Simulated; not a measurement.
## TePb (Fm-3m): pressure against volume, fitted and tested on a withheld row

System: TePb (Fm-3m), 1 Te and 1 Pb in the cell. From the study “TePb (Fm-3m): zone-centre modes under pressure”.

Method: DFT PBE, scalar-relativistic, plane waves, PAW; PAW set soft_1. Settings shared by all rows: cutoff 420 eV. Spin-orbit coupling is left out, which can matter for the heavy elements here. Only the zone centre was solved, so an instability at another wavevector cannot show here.

Each row is one cell with its response, relaxed at fixed volume as far as symmetry leaves anything free; energies are extrapolated to zero smearing, and E0 is that at rest; imaginary frequencies occur in the series; shape and atoms are relaxed in each cell where symmetry leaves them free.

The table, with one value held back:

```csv
volume (Å³/atom),pressure (GPa)
31.896,5.152
32.605,3.881
33.313,2.745
34.022,1.729
34.731,?
35.085,0.400
35.44,0.004
36.149,-0.725
36.857,-1.378
37.566,-1.963
```

In doubt: the program warns that the response may not be converged on this k-mesh (in some of the runs), which bears on the force constants and all frequencies.

What pressure should the row at volume = 34.731 Å³/atom hold? Fit a suitable law to the other rows.

**Law.** The bulk modulus is B = −dP/d ln V, and it changes with volume, so the pressure is fitted as a parabola in u = ln(V/35.085). In symbols, P = c0 + c1 u + c2 u², with pressure in GPa.

**Fit.** Least squares on 9 rows gives c0 = 0.39504, c1 = -40.75 and c2 = 94.4832.

```csv
volume (Å³/atom),u,computed,fit,computed − fit
31.896,-0.095293,5.152,5.1362,0.0158
32.605,-0.073308,3.881,3.8901,-0.0091
33.313,-0.051826,2.745,2.7607,-0.0157
34.022,-0.030766,1.729,1.7382,-0.0092
35.085,0,0.400,0.3950,0.0050
35.44,0.010067,0.004,-0.0056,0.0096
36.149,0.029876,-0.725,-0.7381,0.0131
36.857,0.049272,-1.378,-1.3834,0.0054
37.566,0.068326,-1.963,-1.9481,-0.0149
```

At V = 35.085, where u = 0, the slope gives B = −dP/d ln V = 40.8 GPa. The fit crosses zero pressure at u = 0.00992, V = 35.43 Å³/atom.

**Prediction.** At volume = 34.731 Å³/atom, u = -0.010141, so the law predicts 0.8180 GPa. The computed value is 0.819 GPa, 0.0010 above the prediction. The row lies between fitted rows, so this is an interpolation. The miss is smaller than the rms residual of the fit, 0.0116.

Wall times in the study that this comes from, which may hold more runs than are used here (PBE, TePb, 2 atoms, cutoff 420 eV), all on 4 threads of Intel Xeon Platinum 8581C at 2.10GHz (Emerald Rapids), shared host:

| run | k-mesh | runs | wall time |
| --- | --- | --- | --- |
| cell relaxation | 8×8×8 | 1 | 2 s |
| cell relaxation | 16×16×16 | 1 | 3.7 s |
| DFPT phonons and Raman tensors | 16×16×16 | 1 | 5.9 min |
| SCF | 16×16×16 | 9 | 1.5 to 1.8 s each |
| DFPT phonons | 16×16×16 | 9 | 65 to 80 s each |

[Logs are printed without paths, hosts, clocks, repeated set-up lines and the standing remarks that a program may print on its own settings, such as how far it seeks lower states.]

[Hosts, paths, dates, database ids (printed as entryN), source tags and the programs' standing remarks are cut or masked in the printed files.]
